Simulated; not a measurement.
# Fermi-contact shifts in LiCoPO4

How far does Co shift the 7Li, 31P and 17O resonances of LiCoPO4 at 340 K?

Program: an electronic-structure code. Level of theory: DFT, PBEsol+U, plane-wave PAW, default files (PAW set soft_2), collinear spin, scalar-relativistic. Results are calculated unless marked as measured.

### 1. The starting structure

The structure is orthorhombic, space group Pbcn (No. 60). The conventional cell has a = 4.293 Å, b = 14.627 Å, c = 4.766 Å, α = 90.00°, β = 90.00°, γ = 90.00°. Nearest to Co lie 6 O at 1.97 to 2.49 Å. Nearest to P lie 4 O at 1.55 to 1.56 Å. Nearest to O lie 1 P at 1.55 Å and 2 Li at 1.96 to 2.05 Å and 1 Co at 2.49 Å. O has 1 P at 1.56 Å and 2 Co at 1.97 to 2.14 Å nearest. Nearest to Li lie 4 O at 1.96 to 2.05 Å. Farther neighbours and most contacts between anions are not listed.

The cell is a computed entry of the Materials Project; it need not be the form that is stable at ambient conditions. The atoms were relaxed beforehand at this level of theory at fixed cell, with all moments parallel.

### 2. The ferromagnetic state

The hyperfine field is read from the state with all Co moments parallel, which stands for the saturated paramagnet. A Hubbard U holds the open shell closer to the ion than the plain functional does, which changes how much spin reaches the ligands.

The input, input.yaml:

```yaml
crystal:
  lattice:
    - [4.292771, 0.0, 0.0]
    - [0.0, 14.6269020001, 0.0]
    - [0.0, 0.0, 4.766421]
  atoms:
    - { symbol: Co, position: [0.0, 0.4381483192, 0.75], spin: 3.0 }
    - { symbol: Co, position: [0.0, 0.5618516808, 0.25], spin: 3.0 }
    - { symbol: Co, position: [0.5, 0.9381483192, 0.75], spin: 3.0 }
    - { symbol: Co, position: [0.5, 0.0618516808, 0.25], spin: 3.0 }
    - { symbol: P, position: [0.0, 0.888607843, 0.25] }
    - { symbol: P, position: [0.0, 0.111392157, 0.75] }
    - { symbol: P, position: [0.5, 0.611392157, 0.75] }
    - { symbol: P, position: [0.5, 0.388607843, 0.25] }
    - { symbol: O, position: [0.3139548194, 0.6701493781, 0.5358864259] }
    - { symbol: O, position: [0.3139548194, 0.3298506219, 0.0358864259] }
    - { symbol: O, position: [0.2376534128, 0.9491907054, 0.4131610461] }
    - { symbol: O, position: [0.2376534128, 0.0508092946, 0.9131610461] }
    - { symbol: O, position: [0.2623465872, 0.4491907054, 0.4131610461] }
    - { symbol: O, position: [0.2623465872, 0.5508092946, 0.9131610461] }
    - { symbol: O, position: [0.1860451806, 0.8298506219, 0.0358864259] }
    - { symbol: O, position: [0.1860451806, 0.1701493781, 0.5358864259] }
    - { symbol: O, position: [0.8139548194, 0.8298506219, 0.4641135741] }
    - { symbol: O, position: [0.8139548194, 0.1701493781, 0.9641135741] }
    - { symbol: O, position: [0.7376534128, 0.5508092946, 0.5868389539] }
    - { symbol: O, position: [0.7376534128, 0.4491907054, 0.0868389539] }
    - { symbol: O, position: [0.7623465872, 0.9491907054, 0.0868389539] }
    - { symbol: O, position: [0.7623465872, 0.0508092946, 0.5868389539] }
    - { symbol: O, position: [0.6860451806, 0.6701493781, 0.9641135741] }
    - { symbol: O, position: [0.6860451806, 0.3298506219, 0.4641135741] }
    - { symbol: Li, position: [0.0, 0.7499306014, 0.75] }
    - { symbol: Li, position: [0.0, 0.2500693986, 0.25] }
    - { symbol: Li, position: [0.5, 0.7500693986, 0.25] }
    - { symbol: Li, position: [0.5, 0.2499306014, 0.75] }
magnetization:
  spin_polarized: true
kpoints:
  mp_grid: { grid: [6, 2, 5] }
scf:
  lower_state_search: "off"
  occupations: { method: fermi_dirac, width: 0.02 }
hamiltonian:
  xc: pbesol
  hubbard: [{ species: Co, l: d, u_eff: 3.3 }]
output:
  efg:
    contact_densities: true
    quadrupole_moments_barn: { Co: 0.42, O: -0.02558, Li: -0.0401 }
  forces: false
  write_density: true
  write_potential: true
  elf: true
  volumetric_format: npy
```

The run is started by

```sh
$ dft run input.yaml --threads 4 --pin off --max-ram 16384MiB --backend cpu --events-out ev --progress --plain --runs-dir out
```

Numbers of over 12 decimals in the logs are rounded to 6 here.

The log of the run:

```text
[a pick of lines, long numbers rounded; other set-up, energy and force rows are left out]
Functional definition: PBEsol
Crystal: 28 atoms, lattice volume = 299.283 Å³
Basis set: ecut = 420 eV, 5865 PW (Γ)
Symmetry: 8 space group operations
Magnetic group: BNS 60.417 (UNI 515), of the structure as read, at distance tolerance 6.7e-5 Å
k-points: 24 of 60
Functional: x = pbesol(κ = 0.804, μ = 0.123457), c = pbesol(β = 0.046)
SCF iter   1: F=—  HF=-33178.406997 eV  |F-HF|=—  |Δ(HF+E_count)|=         —  Δρ=3.74e-1 (↑8.89e-2 ↓3.74e-1)  dr2=5.40e2  dr2_m=6.10e1  M=2.038 μB ∫|m|=2.077 μB  β_m=0.30  ethr=3.10e-3  ⟨swp⟩=6.5  Hψ=27287  notcnv=0  defer=332
preconditioner: auto → Kerker (q_TF=auto, 2.542 Å⁻¹)  [metal: Δε(μ)=0.007 eV  Ē_g=15.254 eV  σ=0.020 eV  W_gap=0.08  n_scr=78 (ndim 8)  ℏωp=26.8 eV  f_vac=0.000  D(μ)=25.73/eV (n_scr^D=290)]
SCF iter   2: F=—  HF=-33128.979827 eV  |F-HF|=—  |Δ(HF+E_count)|=    4.94e1  Δρ=8.21e-2 (↑7.76e-2 ↓8.21e-2)  dr2=3.67e1  dr2_m=8.91e-1  M=12.000 μB ∫|m|=12.070 μB  β_m=0.30  ethr=3.10e-3  ⟨swp⟩=4.0  Hψ=14732  notcnv=0  defer=1137
preconditioner: auto → Resta (q_TF=auto, 2.542 Å⁻¹)  ε∞=4.3  [insulator: Δε(μ)=0.080 eV  Ē_g=14.675 eV  σ=0.020 eV  W_gap=0.76  n_scr=78 (ndim 8)  ℏωp=26.8 eV  f_vac=0.000  D(μ)=3.21/eV (n_scr^D=12)  ε∞_Penn≈4.3]
SCF iter   3: F=—  HF=-33121.761243 eV  |F-HF|=—  |Δ(HF+E_count)|=    7.22e0  Δρ=4.32e-2 (↑3.79e-2 ↓4.32e-2)  dr2=9.19e0  dr2_m=5.37e-1  M=12.000 μB ∫|m|=12.045 μB  β_m=0.30  ethr=3.10e-3  ⟨swp⟩=2.7  Hψ=12611  notcnv=0  defer=1240
SCF iter   4: F=—  HF=-33121.813638 eV  |F-HF|=—  |Δ(HF+E_count)|=   5.24e-2  Δρ=2.93e-2 (↑1.35e-2 ↓2.93e-2)  dr2=2.57e0  dr2_m=5.15e-1  M=12.000 μB ∫|m|=12.040 μB  β_m=0.30  ethr=3.10e-3  ⟨swp⟩=2.7  Hψ=12528  notcnv=0  defer=1240
SCF iter   5: F=—  HF=-33122.558061 eV  |F-HF|=—  |Δ(HF+E_count)|=   7.44e-1  Δρ=2.66e-2 (↑9.18e-3 ↓2.66e-2)  dr2=8.82e-1  dr2_m=4.93e-1  M=12.000 μB ∫|m|=12.077 μB  β_m=0.48  ethr=1.31e-3  ⟨swp⟩=3.0  Hψ=8687  notcnv=0  defer=1236
SCF iter   6: F=—  HF=-33124.223337 eV  |F-HF|=—  |Δ(HF+E_count)|=    1.67e0  Δρ=1.69e-2 (↑4.84e-3 ↓1.69e-2)  dr2=3.92e-1  dr2_m=2.01e-1  M=12.000 μB ∫|m|=12.083 μB  β_m=0.47  ethr=4.50e-4  ⟨swp⟩=2.6  Hψ=7842  notcnv=0  defer=1236
SCF iter   7: F=—  HF=-33125.205804 eV  |F-HF|=—  |Δ(HF+E_count)|=   9.82e-1  Δρ=5.90e-3 (↑2.40e-3 ↓5.90e-3)  dr2=7.84e-2  dr2_m=1.89e-2  M=12.000 μB ∫|m|=12.082 μB  β_m=0.74  ethr=2.00e-4  ⟨swp⟩=3.2  Hψ=11306  notcnv=0  defer=1236
SCF iter   8: F=—  HF=-33125.335295 eV  |F-HF|=—  |Δ(HF+E_count)|=   1.29e-1  Δρ=2.82e-3 (↑1.27e-3 ↓2.82e-3)  dr2=1.93e-2  dr2_m=4.87e-3  M=12.000 μB ∫|m|=12.079 μB  β_m=0.87  ethr=4.00e-5  ⟨swp⟩=3.2  Hψ=11036  notcnv=0  defer=1232
SCF iter   9: F=—  HF=-33125.352218 eV  |F-HF|=—  |Δ(HF+E_count)|=   1.69e-2  Δρ=1.39e-3 (↑8.24e-4 ↓1.39e-3)  dr2=5.97e-3  dr2_m=8.39e-4  M=12.000 μB ∫|m|=12.077 μB  β_m=0.83  ethr=9.86e-6  ⟨swp⟩=2.7  Hψ=10908  notcnv=0  defer=1232
SCF iter  10: F=—  HF=-33125.359241 eV  |F-HF|=—  |Δ(HF+E_count)|=   7.02e-3  Δρ=4.88e-4 (↑1.42e-4 ↓4.88e-4)  dr2=6.84e-4  dr2_m=1.34e-4  M=12.000 μB ∫|m|=12.077 μB  β_m=0.92  ethr=3.05e-6  ⟨swp⟩=2.0  Hψ=9185  notcnv=0  defer=1232
[...]
SCF iter  18: F=—  HF=-33125.359333 eV  |F-HF|=—  |Δ(HF+E_count)|=   8.28e-6  Δρ=2.59e-5 (↑1.63e-6 ↓2.59e-5)  dr2=3.56e-7  dr2_m=4.42e-7  M=12.000 μB ∫|m|=12.076 μB  β_m=0.17  ethr=2.53e-10  ⟨swp⟩=2.1  Hψ=9807  notcnv=0  defer=1232
SCF iter  19: F=—  HF=-33125.359382 eV  |F-HF|=—  |Δ(HF+E_count)|=   4.97e-5  Δρ=2.32e-5 (↑2.04e-6 ↓2.32e-5)  dr2=2.88e-7  dr2_m=3.56e-7  M=12.000 μB ∫|m|=12.076 μB  β_m=0.23  ethr=1.82e-10  ⟨swp⟩=3.4  Hψ=13989  notcnv=0  defer=1232
SCF iter  20: F=—  HF=-33125.359466 eV  |F-HF|=—  |Δ(HF+E_count)|=   8.42e-5  Δρ=1.91e-5 (↑1.85e-6 ↓1.91e-5)  dr2=2.18e-7  dr2_m=2.41e-7  M=12.000 μB ∫|m|=12.077 μB  β_m=0.35  ethr=1.47e-10  ⟨swp⟩=4.1  Hψ=15571  notcnv=0  defer=1232
SCF iter  21: F=—  HF=-33125.359539 eV  |F-HF|=—  |Δ(HF+E_count)|=   7.29e-5  Δρ=1.80e-5 (↑2.06e-6 ↓1.80e-5)  dr2=2.34e-7  dr2_m=2.14e-7  M=12.000 μB ∫|m|=12.077 μB  β_m=1.00  ethr=1.11e-10  ⟨swp⟩=4.1  Hψ=16467  notcnv=0  defer=1232
SCF iter  22: F=—  HF=-33125.359578 eV  |F-HF|=—  |Δ(HF+E_count)|=   3.88e-5  Δρ=6.58e-5 (↑2.28e-6 ↓6.58e-5)  dr2=3.12e-6  dr2_m=2.94e-6  M=12.000 μB ∫|m|=12.077 μB  β_m=0.68  ethr=1.11e-10  ⟨swp⟩=4.8  Hψ=17522  notcnv=0  defer=1232  recentre
SCF iter  23: F=—  HF=-33125.359581 eV  |F-HF|=—  |Δ(HF+E_count)|=   2.92e-6  Δρ=5.32e-5 (↑4.66e-6 ↓5.32e-5)  dr2=2.31e-6  dr2_m=1.87e-6  M=12.000 μB ∫|m|=12.077 μB  β_m=0.86  ethr=1.11e-10  ⟨swp⟩=3.1  Hψ=12323  notcnv=0  defer=1232
SCF iter  24: F=—  HF=-33125.359586 eV  |F-HF|=—  |Δ(HF+E_count)|=   4.61e-6  Δρ=3.51e-5 (↑3.28e-6 ↓3.51e-5)  dr2=7.35e-7  dr2_m=8.42e-7  M=12.000 μB ∫|m|=12.077 μB  β_m=0.93  ethr=1.11e-10  ⟨swp⟩=2.0  Hψ=9825  notcnv=0  defer=1232
SCF iter  25: F=—  HF=-33125.359591 eV  |F-HF|=—  |Δ(HF+E_count)|=   4.90e-6  Δρ=2.71e-5 (↑9.77e-6 ↓2.71e-5)  dr2=9.35e-7  dr2_m=4.83e-7  M=12.000 μB ∫|m|=12.077 μB  β_m=0.86  ethr=1.11e-10  ⟨swp⟩=3.2  Hψ=12935  notcnv=0  defer=1232
[...]
electrostatic potential = -621.125627 V   contact ρ = 2142.845210 e/Å³   contact ρ_s (e/Å³): all electrons +0.252646, valence +0.297279
  atom  11  O  V_zz =   +10.105844   η = 0.7354   by run symmetry: allowed   C_q = -6.2507 MHz
            electrostatic potential = -620.890691 V   contact ρ = 2141.926932 e/Å³   contact ρ_s (e/Å³): all electrons +0.918364, valence +1.023046
  atom  12  O  V_zz =   +10.105844   η = 0.7354   by run symmetry: allowed   C_q = -6.2507 MHz
            electrostatic potential = -620.890691 V   contact ρ = 2141.926932 e/Å³   contact ρ_s (e/Å³): all electrons +0.918364, valence +1.023046
  atom  13  O  V_zz =   +10.105844   η = 0.7354   by run symmetry: allowed   C_q = -6.2507 MHz
            electrostatic potential = -620.890691 V   contact ρ = 2141.926932 e/Å³   contact ρ_s (e/Å³): all electrons +0.918364, valence +1.023046
  atom  14  O  V_zz =   +10.105844   η = 0.7354   by run symmetry: allowed   C_q = -6.2507 MHz
            electrostatic potential = -620.890691 V   contact ρ = 2141.926932 e/Å³   contact ρ_s (e/Å³): all electrons +0.918364, valence +1.023046
  atom  15  O  V_zz =    +8.225320   η = 0.3465   by run symmetry: allowed   C_q = -5.0875 MHz
            electrostatic potential = -621.125627 V   contact ρ = 2142.845210 e/Å³   contact ρ_s (e/Å³): all electrons +0.252646, valence +0.297279
  atom  16  O  V_zz =    +8.225320   η = 0.3465   by run symmetry: allowed   C_q = -5.0875 MHz
            electrostatic potential = -621.125627 V   contact ρ = 2142.845210 e/Å³   contact ρ_s (e/Å³): all electrons +0.252646, valence +0.297279
  atom  17  O  V_zz =    +8.225320   η = 0.3465   by run symmetry: allowed   C_q = -5.0875 MHz
            electrostatic potential = -621.125627 V   contact ρ = 2142.845210 e/Å³   contact ρ_s (e/Å³): all electrons +0.252646, valence +0.297279
  atom  18  O  V_zz =    +8.225320   η = 0.3465   by run symmetry: allowed   C_q = -5.0875 MHz
            electrostatic potential = -621.125627 V   contact ρ = 2142.845210 e/Å³   contact ρ_s (e/Å³): all electrons +0.252646, valence +0.297279
  atom  19  O  V_zz =   +10.105844   η = 0.7354   by run symmetry: allowed   C_q = -6.2507 MHz
            electrostatic potential = -620.890691 V   contact ρ = 2141.926932 e/Å³   contact ρ_s (e/Å³): all electrons +0.918364, valence +1.023046
  atom  20  O  V_zz =   +10.105844   η = 0.7354   by run symmetry: allowed   C_q = -6.2507 MHz
            electrostatic potential = -620.890691 V   contact ρ = 2141.926932 e/Å³   contact ρ_s (e/Å³): all electrons +0.918364, valence +1.023046
  atom  21  O  V_zz =   +10.105844   η = 0.7354   by run symmetry: allowed   C_q = -6.2507 MHz
            electrostatic potential = -620.890691 V   contact ρ = 2141.926932 e/Å³   contact ρ_s (e/Å³): all electrons +0.918364, valence +1.023046
  atom  22  O  V_zz =   +10.105844   η = 0.7354   by run symmetry: allowed   C_q = -6.2507 MHz
            electrostatic potential = -620.890691 V   contact ρ = 2141.926932 e/Å³   contact ρ_s (e/Å³): all electrons +0.918364, valence +1.023046
  atom  23  O  V_zz =    +8.225320   η = 0.3465   by run symmetry: allowed   C_q = -5.0875 MHz
            electrostatic potential = -621.125627 V   contact ρ = 2142.845210 e/Å³   contact ρ_s (e/Å³): all electrons +0.252646, valence +0.297279
  atom  24  O  V_zz =    +8.225320   η = 0.3465   by run symmetry: allowed   C_q = -5.0875 MHz
            electrostatic potential = -621.125627 V   contact ρ = 2142.845210 e/Å³   contact ρ_s (e/Å³): all electrons +0.252646, valence +0.297279
  atom  25  Li V_zz =    +0.085855   η = 0.3257   by run symmetry: allowed   C_q = -0.0832 MHz
            electrostatic potential = -169.644924 V   contact ρ = 93.003529 e/Å³   contact ρ_s (e/Å³): all electrons +0.001289, valence +0.001293
  atom  26  Li V_zz =    +0.085855   η = 0.3257   by run symmetry: allowed   C_q = -0.0832 MHz
            electrostatic potential = -169.644924 V   contact ρ = 93.003529 e/Å³   contact ρ_s (e/Å³): all electrons +0.001289, valence +0.001293
  atom  27  Li V_zz =    +0.085855   η = 0.3257   by run symmetry: allowed   C_q = -0.0832 MHz
            electrostatic potential = -169.644924 V   contact ρ = 93.003529 e/Å³   contact ρ_s (e/Å³): all electrons +0.001289, valence +0.001293
  atom  28  Li V_zz =    +0.085855   η = 0.3257   by run symmetry: allowed   C_q = -0.0832 MHz
            electrostatic potential = -169.644924 V   contact ρ = 93.003529 e/Å³   contact ρ_s (e/Å³): all electrons +0.001289, valence +0.001293
--- Band table (eV; the first three rows and the last of 48) ---
  k-point 0 ↑: bands = ["-89.7742", "-89.7742", "-89.7730", "-89.7729", "-53.5901", "-53.5901", "-53.5895", "-53.5895", "-53.3670", "-53.3670", "-53.3557", "-53.3557", "-52.5842", "-52.5842", "-52.5772", "-52.5772", "-36.4969", "-36.4969", "-36.4857", "-36.4857", "-14.9436", "-14.9185", "-14.5768", "-14.5408", "-12.2839", "-12.2773", "-12.2737", "-12.2057", "-12.2054", "-12.2040", "-11.9830", "-11.9475", "-11.9395",  [...]
  k-point 1 ↑: bands = ["-89.7740", "-89.7740", "-89.7730", "-89.7730", "-53.5900", "-53.5900", "-53.5896", "-53.5896", "-53.3660", "-53.3659", "-53.3568", "-53.3568", "-52.5835", "-52.5835", "-52.5779", "-52.5779", "-36.4958", "-36.4958", "-36.4868", "-36.4868", "-14.8837", "-14.8619", "-14.5795", "-14.5509", "-12.3358", "-12.3293", "-12.3269", "-12.3161", "-12.1453", "-12.1050", "-11.9988", "-11.9615", "-11.9563",  [...]
  k-point 2 ↑: bands = ["-89.7737", "-89.7737", "-89.7734", "-89.7734", "-53.5899", "-53.5899", "-53.5897", "-53.5897", "-53.3631", "-53.3631", "-53.3596", "-53.3596", "-52.5818", "-52.5818", "-52.5796", "-52.5796", "-36.4930", "-36.4930", "-36.4896", "-36.4896", "-14.7419", "-14.7313", "-14.6193", "-14.6100", "-12.4154", "-12.4095", "-12.4017", "-12.3992", "-12.0543", "-12.0426", "-12.0228", "-11.9838", "-11.9666",  [...]
  k-point 23 ↓: bands = ["-86.5686", "-86.5686", "-86.5682", "-86.5682", "-50.1957", "-50.1957", "-50.1951", "-50.1951", "-50.1116", "-50.1116", "-50.1070", "-50.1070", "-49.8145", "-49.8145", "-49.8120", "-49.8120", "-36.4908", "-36.4908", "-36.4908", "-36.4908", "-14.4664", "-14.4664", "-14.3826", "-14.3826", "-12.4173", "-12.4173", "-12.3218", "-12.3218", "-12.0181", "-12.0181", "-11.9860", "-11.9860", "-11.9287", [...]
Occupation matrices written to <dir>
[key lines of the parts left out:]
SCF converged after 27 iterations
Magnetization: 12.0000 μB (104.0000 up, 92.0000 down)
Free energy (F): -33125.359592 eV
Fermi energy:    7.142655 eV
```

The job ended after 2.3 min (4 threads of Arm Neoverse V1, shared host; peak memory 2.2 GiB).

The cell holds 12.00 μB on 4 Co, so S = 1.50. The contact field is B = (2μ₀/3) μB ρ_s, 7.769 T for 1 e/Å³, and A_iso = γB/(2πS) sums over all ions. The valence part leaves out the polarisation of the shells that the files keep in the core (H has none; for Li and Na most or all inner electrons count as valence):

```csv
site,atom,atoms in cell,links to Co,field (T),valence part (T),A_iso (MHz)
Li,25,4,4 Co through links of 103 to 106° (4),0.0100,0.0100,0.110
P,5,4,"6 Co through links of 107° (2), 127° (2) and 137° (2)",1.86,1.83,21.4
O(1),9,8,bonded to 1 Co at 2.49 Å,1.96,2.31,-7.56
O(2),11,8,bonded to 2 Co at 1.97 to 2.14 Å,7.14,7.95,-27.5
```

Spin density in the bc plane at fractional x = 0.000, with atoms of Co and P and Li within 0.2 Å of it.

Ten even steps from '0' (0.00 × 1e0 e/Å³) to '9' (7.71 × 1e0 e/Å³), each cell a mean:
```
00000000000000000000000000000000000000000
00000000000000000110000000000000000000000
00000000000000000481000000000000000000000
00000000000000000471000000000000000000000
00000000000000000110000000000000000000000
00000000000000000000000000000000000000000
00000000000000000000000000000000000000000
00000000000000000000000000000000000000000
00000000000000000000002410000000000000000
00000000000000000000005920000000000000000
00000000000000000000002410000000000000000
00000000000000000000000000000000000000000
00000000000000000000000000000000000000000
```
Columns run along b (14.6 Å), rows up along c (4.8 Å). Atoms in or near the plane, at fractional coordinates: Co at (0.44, 0.75), Co at (0.56, 0.25), P at (0.89, 0.25), P at (0.11, 0.75), Li at (0.75, 0.75), Li at (0.25, 0.25).

[end of part 1 of 2]

[Logs are printed without paths, hosts, clocks, repeated set-up lines and the standing remarks that a program may print on its own settings, such as how far it seeks lower states.]

[Hosts, paths, dates, database ids (printed as entryN), source tags and the programs' standing remarks are cut or masked in the printed files.]
